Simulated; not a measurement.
# The vacancy V_Br in CsBr (Pm-3m) at charge 0, part 2 of 2

How does the lattice of CsBr (Pm-3m) respond to V_Br at charge 0, and which states lie at the filling edge? The model is a cell of 54 host atoms with 1 Br taken out.

Plane-wave PAW DFT, PBEsol and r2SCAN; relaxation and single points of a defect supercell.

So far: The structure; Geometry, PBEsol.

### Step 3. Single point on the relaxed structure

Level of this step: plane-wave PAW DFT, PBEsol; single point of a neutral defect supercell on the structure relaxed with PBEsol; PAW set soft_1.

Defect states can disperse in a cell of this size, so the energy is taken again at a 2×2×2 shifted mesh, on the relaxed structure. This run also reports how far each state near the gap is spread, and the spin density at the nuclei.

The sampling is now a 2×2×2 shifted mesh.

q0_M1.point/input.yaml reads:

```yaml
crystal:
  checkpoint: "../q0_M1.relax.run"
  host: checkpoint
basis:
  ecutwfc: 420
  xc_grid: 2
hamiltonian:
  xc: pbesol
  pseudopotentials: { kind: paw, paw: { folder: soft_1 }, xc_functional: pbe }
kpoints:
  mp_grid: { grid: [2, 2, 2], shift: [0.5, 0.5, 0.5] }
magnetization:
  spin_polarized: true
  initial_magnetization: 1
  spin_locking: { lock_magnetization: hard }
scf:
  occupations: { method: fermi_dirac, width: 0.01 }
  max_iter: 60
output:
  forces: true
  eigenvalues: true
  charged_corrections:
    epsilon: 2.98
    static_epsilon: 12.13
    defect_position: [0.5, 0.5, 0.5]
  eigenstates: { localisation: true }
  populations: true
  efg: {}
checkpoint:
  read: "../q0_M1.relax.run"
  write: "../q0_M1.point.run"
  compress: false
  write_wavefunctions: false
  write_every: 100000
```

Command:

```console
> dft run input.yaml --threads 4 --pin off --max-ram 15073MiB --backend cpu --events-out ev --progress --plain --runs-dir out
```

Numbers of over 12 decimals in the logs are rounded to 6 here.

The program printed:

```text
[...]
crystal.checkpoint: the structure is that of <dir>, a `relax` run, at its step 3: its result, under pbesol at a charge of 0 e; 53 atoms read, 0 with a starting moment; crystal.structure_sha256 for this input is
Cs: output.efg is read without spin–orbit coupling, which moves field gradients at and beside such atoms by some per cent and up to a factor of two; PAW files take it under magnetization.noncollinear and magnetization.spin_orbit
[...]
Crystal: 53 atoms, lattice volume = 2061.928 Å³
Basis set: ecut = 420 eV, 40339 PW (Γ), exchange–correlation on 180×180×180 points (8 copies of the dense FFT grid, shifted against one another)
Bands: 266, of which v1, the nominal top of the filled ones, is band 213 counted from 1 (212 counted from 0)
Symmetry: 1 space group operations
[...]
k-points: 4 of 8 (time reversal used)
[...]
Stability of the state it starts from, as read at its close in the collinear treatment: not read negative (Ritz values of 1 − χ₀K, real part plus size of imaginary part, from 0.99 to 1.4, by its mixing steps under no symmetry); [...]
Starting moments: Σ|m| = 1 μB on 53 of 53 sites; this step starts from the density that it was given
[...]
iter 1 solved again at ethr=1.90e-7 eV; its pass at ethr=3.10e-3 eV (dr2=8.06e-4 eV) is discarded
[...]
SCF iter   5: F=-222060.892621 eV  HF=-222060.892621 eV  |F-HF|=6.40e-10  |Δ(HF+E_count)|=   1.27e-8  Δρ=1.12e-7 (↑1.12e-7 ↓1.01e-7)  dr2=6.12e-10  dr2_m=1.42e-10  M=1.000 μB ∫|m|=1.017 μB  ethr=4.62e-12  ⟨swp⟩=3.1  Hψ=4193  notcnv=0
SCF 1 converged in 5 iterations: F = -222060.892621 eV  dr2 = 6.12e-10
[...]
SCF converged after 5 iterations
Magnetization: 1.0000 μB (213.0000 up, 212.0000 down)
Absolute magnetization: 1.0168 μB (∫|ρ↑−ρ↓|, with the PAW one-centre terms)
[...]
Per-site moments (μB) at R_I (Å): [(0.00130376, 1.512252), (0.00164542, 1.509863), (0.000254979, 1.513721), [... 50 left out ...]
Free energy (F): -222060.892621 eV
[...]
Internal energy: -222060.892621 eV  (E = F + TS)
E sigma→0 (E₀):  -222060.892621 eV
Fermi energy:    7.415685 (↑ 7.634316, ↓ 5.418951) eV
[...]
--- Forces (eV/Å), atoms counted from 1 ---
  atom   1  Cs    -0.00035600    -0.00252644    -0.00230129
  atom   2  Br    -0.00161805     0.00068134     0.00156984
  [... 7 atoms left out ...]
  atom  10  Br    -0.00022064     0.00035000    -0.00144532
  [... 16 atoms left out ...]
  atom  27  Cs     0.00025670    -0.00177844     0.00038883
  atom  28  Cs     0.00201466    -0.00001574     0.00103371
  [... 3 atoms left out ...]
  atom  32  Cs    -0.00018297    -0.00266651     0.00183642
  atom  33  Br     0.00103042     0.00094903     0.00251960
  atom  34  Cs     0.00226143     0.00389099    -0.00032589
  [... 9 atoms left out ...]
  atom  44  Cs     0.00127601     0.00063274    -0.00076071
  [... 1 atom left out ...]
  atom  46  Cs     0.00197033    -0.00126245    -0.00263790
  [... 3 atoms left out ...]
  atom  50  Cs     0.00481690    -0.00072783    -0.00098489
  [... 1 atom left out ...]
  atom  52  Cs     0.00169005     0.00160261    -0.00038003
  [... 1 atom left out ...]
  max |Σ_I F_I| component: 2.66e-6 eV/Å
--- PAW observables at the nuclei: V_zz in 10²¹ V/m², potentials from the cell's mean, atoms counted from 1 ---
  [... 18 lines on atoms farther from the defect left out ...]
  atom  10  Br V_zz =    +0.526048   η = 0.0111   by run symmetry: allowed
            electrostatic potential = -4908.000782 V   contact ρ = 300927.754208 e/Å³   contact ρ_s (e/Å³): all electrons +0.317413, valence +0.318768
  [... 32 lines on atoms farther from the defect left out ...]
  atom  27  Cs V_zz =    +1.586029   η = 0.0060   by run symmetry: allowed
[...]
atom  28  Cs V_zz =    +1.562187   η = 0.0290   by run symmetry: allowed
[...]
atom  32  Cs V_zz =    +1.549021   η = 0.0488   by run symmetry: allowed
[...]
atom  33  Br V_zz =    +0.530836   η = 0.0208   by run symmetry: allowed
[...]
atom  34  Cs V_zz =    +1.577850   η = 0.0209   by run symmetry: allowed
[...]
atom  44  Cs V_zz =    +1.602456   η = 0.0280   by run symmetry: allowed
[...]
atom  46  Cs V_zz =    +1.561932   η = 0.0340   by run symmetry: allowed
[...]
atom  50  Cs V_zz =    +1.614231   η = 0.0426   by run symmetry: allowed
[...]
atom  52  Cs V_zz =    +1.574845   η = 0.0275   by run symmetry: allowed
[...]
--- Band table (eV; the first three rows and the last of 8) ---
[...]
[... further k-points left out ...]
--- Löwdin populations: 53 sites ---
  site symbol       q [e]    m [muB]
     0     Cs      8.2487     0.0032
     1     Br      7.6668     0.0014
  [... 7 atoms left out ...]
     9     Br      7.6709     0.0076
  [... 16 atoms left out ...]
    26     Cs      8.2874     0.0678
    27     Cs      8.2871     0.0675
  [... 3 atoms left out ...]
    31     Cs      8.2867     0.0670
    32     Br      7.6709     0.0076
    33     Cs      8.2875     0.0679
  [... 9 atoms left out ...]
    43     Cs      8.2872     0.0676
  [... 1 atom left out ...]
    45     Cs      8.2872     0.0675
  [... 3 atoms left out ...]
    49     Cs      8.2874     0.0679
  [... 1 atom left out ...]
    51     Cs      8.2872     0.0676
  [... 1 atom left out ...]
  spilling = 0.006160 (of n_electrons = 425.000000)
```

The job ended after 6.2 min (4 threads of Arm Neoverse V2, shared host; peak memory 9.7 GiB).

The column dr2 measures how far the density is from self-consistency, as an energy; F and HF (Harris–Foulkes) agree once it is small.

Under PBEsol at a 2×2×2 shifted mesh the largest force component on this structure is 0.00 eV/Å.

From eigenstates.tsv, first k-point; energies on the run's zero. The participation number counts the atoms that a state is spread over, of 53; bands count from 0.

```
spin  band  energy (eV)  occupation  participation  largest share on  share
down   206        3.007        1.00           22.8              Br16   0.08
down   207        3.014        1.00           26.0              Br49   0.06
down   208        3.015        1.00           25.6              Br12   0.06
down   209        3.015        1.00           25.0              Br16   0.07
down   210        3.071        1.00           28.8              Br16   0.04
down   211        3.071        1.00           28.7              Br43   0.04
down   212        7.760        0.00           19.9              Cs34   0.08
down   213        8.258        0.00           46.9               Cs7   0.03
down   214        8.258        0.00           46.9               Cs3   0.03
down   215        8.324        0.00           43.4              Cs27   0.05
down   216        8.571        0.00           39.3              Cs23   0.04
  up   207        3.013        1.00           26.3              Br49   0.05
  up   208        3.014        1.00           25.5              Br12   0.06
  up   209        3.014        1.00           25.0              Br16   0.07
  up   210        3.070        1.00           28.8              Br39   0.04
  up   211        3.070        1.00           28.7              Br43   0.04
  up   212        7.071        1.00           12.6              Cs34   0.10
  up   213        8.198        0.00           50.2              Cs27   0.04
  up   214        8.239        0.00           46.8              Cs27   0.03
  up   215        8.239        0.00           46.8              Cs27   0.03
  up   216        8.541        0.00           39.2              Cs28   0.05
  up   217        8.541        0.00           39.2              Cs34   0.05
```

Under PBEsol at the first k-point of a 2×2×2 shifted mesh, the highest filled state is spin up, spread over 13 of 53 atoms, and the lowest empty one, 0.69 eV above it, is spin down, spread over 20 of 53 atoms.

Valence electrons by atom (Löwdin), nearest atoms first, with the excess over far atoms of the same element, which can also hold differences between inequivalent host sites (the log counts sites from 0):

```
atom  distance from the centre (Å)  electrons  excess
Cs34                          3.69      8.287   0.040
Cs27                          3.69      8.287   0.040
Cs28                          3.69      8.287   0.040
Cs32                          3.69      8.287   0.040
Cs50                          3.70      8.287   0.040
Cs52                          3.70      8.287   0.040
Cs44                          3.70      8.287   0.040
Cs46                          3.70      8.287   0.040
```

The atoms' spheres hold 0.19 of the 1 μB, none over 0.02 μB.

Isotropic hyperfine couplings from the contact spin densities (Fermi contact term with core polarisation, no dipolar part), the largest:

```
atom  isotope  distance from the centre (Å)  contact spin density (e/Å³)  A (MHz)
Cs50    133Cs                          3.70                         1.73    150.9
Cs34    133Cs                          3.69                         1.72    150.9
Cs52    133Cs                          3.70                         1.72    150.5
Cs27    133Cs                          3.69                         1.72    150.5
Cs28    133Cs                          3.69                         1.72    150.4
Cs46    133Cs                          3.70                         1.72    150.3
Cs44    133Cs                          3.70                         1.72    150.2
Cs32    133Cs                          3.69                         1.70    149.0
Br45     79Br                          4.24                        0.318     52.9
Br33     79Br                          4.23                        0.318     52.9
```

### Step 4. Levels and charges at this geometry, r2SCAN

r2SCAN on the same structure is run to see how far the result rests on the functional, though not on the errors that semilocal functionals share; the sampling changes too, to one point at (¼, ¼, ¼), so differences hold both changes. This run also reports how far each state near the gap is spread, and the spin density at the nuclei.

The sampling is now one point at (¼, ¼, ¼).

q0_M1.r2scan/input.yaml reads:

```yaml
crystal:
  checkpoint: "../q0_M1.relax.run"
  host: checkpoint
basis:
  ecutwfc: 500
  xc_grid: 2
hamiltonian:
  xc: r2scan
  pseudopotentials: { kind: paw, paw: { folder: soft_1 } }
kpoints:
  mp_grid: { grid: [1, 1, 1], shift: [0.25, 0.25, 0.25] }
magnetization:
  spin_polarized: true
  initial_magnetization: 1
  spin_locking: { lock_magnetization: hard }
scf:
  occupations: { method: fermi_dirac, width: 0.01 }
  max_iter: 60
output:
  forces: true
  eigenvalues: true
  charged_corrections:
    epsilon: 2.98
    static_epsilon: 12.13
    defect_position: [0.5, 0.5, 0.5]
  eigenstates: { localisation: true }
  populations: true
  efg: {}
checkpoint:
  write: "../q0_M1.r2scan.run"
  compress: false
  write_wavefunctions: false
  write_every: 100000
```

The program printed:

```text
[...]
Warning: This run holds its total moment fixed (magnetization.spin_locking.lock_magnetization: hard) and mixes its density by anderson or broyden (scf.mixing.algorithm, typed or taken by auto). [...]
[...]
Crystal: 53 atoms, lattice volume = 2061.928 Å³
Basis set: ecut = 500 eV, 52299 PW (Γ), exchange–correlation on 192×192×192 points (8 copies of the dense FFT grid, shifted against one another)
Bands: 266, of which v1, the nominal top of the filled ones, is band 213 counted from 1 (212 counted from 0)
Symmetry: 1 space group operations
[...]
k-points: 1
[...]
Starting moments: Σ|m| = 1 μB on 53 of 53 sites
[...]
atom  50  Cs V_zz =    +1.838925   η = 0.0382   by run symmetry: allowed
[...]
atom  52  Cs V_zz =    +1.745525   η = 0.0280   by run symmetry: allowed
[...]
--- Band table (eV) ---
[...]
--- Löwdin populations: 53 sites ---
  site symbol       q [e]    m [muB]
     0     Cs      8.2311     0.0015
     1     Br      7.6981     0.0012
  [... 7 atoms left out ...]
     9     Br      7.7018     0.0074
  [... 16 atoms left out ...]
    26     Cs      8.2656     0.0612
    27     Cs      8.2673     0.0629
  [... 3 atoms left out ...]
    31     Cs      8.2669     0.0623
    32     Br      7.7018     0.0074
    33     Cs      8.2677     0.0633
  [... 9 atoms left out ...]
    43     Cs      8.2674     0.0629
  [... 1 atom left out ...]
    45     Cs      8.2673     0.0629
  [... 3 atoms left out ...]
    49     Cs      8.2676     0.0633
  [... 1 atom left out ...]
    51     Cs      8.2654     0.0610
  [... 1 atom left out ...]
  spilling = 0.005367 (of n_electrons = 425.000000)
[key lines of the parts left out:]
SCF converged after 14 iterations
Magnetization: 1.0000 μB (213.0000 up, 212.0000 down)
Free energy (F): -226242.799313 eV
Fermi energy:    7.663567 (↑ 7.889072, ↓ 5.494146) eV
```

The job ended after 3.6 min (4 threads; peak memory 7 GiB; 14 min of CPU time).

Under r2SCAN at one point at (¼, ¼, ¼) the largest force component on this structure is 0.04 eV/Å.

Under r2SCAN at one point at (¼, ¼, ¼), the highest filled state is spin up, spread over 11 of 53 atoms, and the lowest empty one, 0.97 eV above it, is spin down, spread over 14 of 53 atoms.

The atoms' spheres hold 0.19 of the 1 μB, none over 0.02 μB.

Isotropic hyperfine couplings from the contact spin densities (Fermi contact term with core polarisation, no dipolar part), the largest:

```
atom  isotope  distance from the centre (Å)  contact spin density (e/Å³)  A (MHz)
Cs34    133Cs                          3.69                         1.46    127.8
Cs50    133Cs                          3.70                         1.46    127.7
Cs28    133Cs                          3.69                         1.46    127.3
Cs44    133Cs                          3.70                         1.45    127.1
Cs46    133Cs                          3.70                         1.45    127.1
```

From the caveats of place-levels on the PBEsol run of this state at a 2×2×2 shifted mesh, each cut to its opening words:

- charge 0 (1 μB): flagged: stability check not made

### Step 5. Summary of results

| Item | Value |
| --- | --- |
| charge | 0 |
| total moment | 1.00 μB, locked in the input |
| energy gained in the first finished relaxation of this state as set up | 0.09 eV, from the randomly displaced start |
| largest displacement from the ideal sites (PBEsol) | 0.02 Å |
| atoms nearest to the centre (PBEsol) | Cs 3.69, Cs 3.69, Cs 3.69, Cs 3.69, Cs 3.70, Cs 3.70, Cs 3.70, Cs 3.70 Å |
| highest filled state at the first k-point (PBEsol, 2×2×2 shifted mesh) | spin up, spread over 13 of 53 atoms |
| lowest empty state at the first k-point (PBEsol, 2×2×2 shifted mesh) | 0.69 eV above it, spin down, spread over 20 of 53 atoms |
| largest contact hyperfine coupling (PBEsol, 2×2×2 shifted mesh) | 151 MHz (133Cs, Cs50) |
| highest filled state at the first k-point (r2SCAN, one point at (¼, ¼, ¼)) | spin up, spread over 11 of 53 atoms |
| lowest empty state at the first k-point (r2SCAN, one point at (¼, ¼, ¼)) | 0.97 eV above it, spin down, spread over 14 of 53 atoms |
| largest contact hyperfine coupling (r2SCAN, one point at (¼, ¼, ¼)) | 128 MHz (133Cs, Cs34) |

In words: At charge 0 the cell relaxes by 0.09 eV from its start (a figure that depends in part on that start) in its first finished relaxation; after the last one (PBEsol) atoms stand up to 0.02 Å from the ideal sites; at the first k-point (PBEsol, 2×2×2 shifted mesh) the highest filled state is spread over 13 of 53 atoms and the lowest empty one lies 0.69 eV above it. place-levels (PBEsol) holds charge 0 at 1 μB, and puts (+1/0) at 3.83 eV and (0/−1) at 4.56 eV (with band filling) above the valence top, with a gap of 4.45 eV. The energy fell by 0.090 eV from the randomly displaced start; against the sites as typed, Cs32 ends farthest off, by 0.02 Å, once the mean shift is taken out. What this leaves open (PBEsol results): PBEsol makes the gap too small and tends to spread out bound carriers; spin–orbit coupling, which can matter with heavy atoms, is left out.

[Logs are printed without paths, hosts, clocks, repeated set-up lines and the standing remarks that a program may print on its own settings, such as how far it seeks lower states.]

[Hosts, paths, dates, database ids (printed as entryN), source tags and the programs' standing remarks are cut or masked in the printed files.]

[A defect's name tells the site on which it was built; relaxed atoms can leave that site.]

[For some hosts the program warned that the k-mesh of the response run may be too coarse for force constants and the static dielectric constant; such warnings are not shown here.]
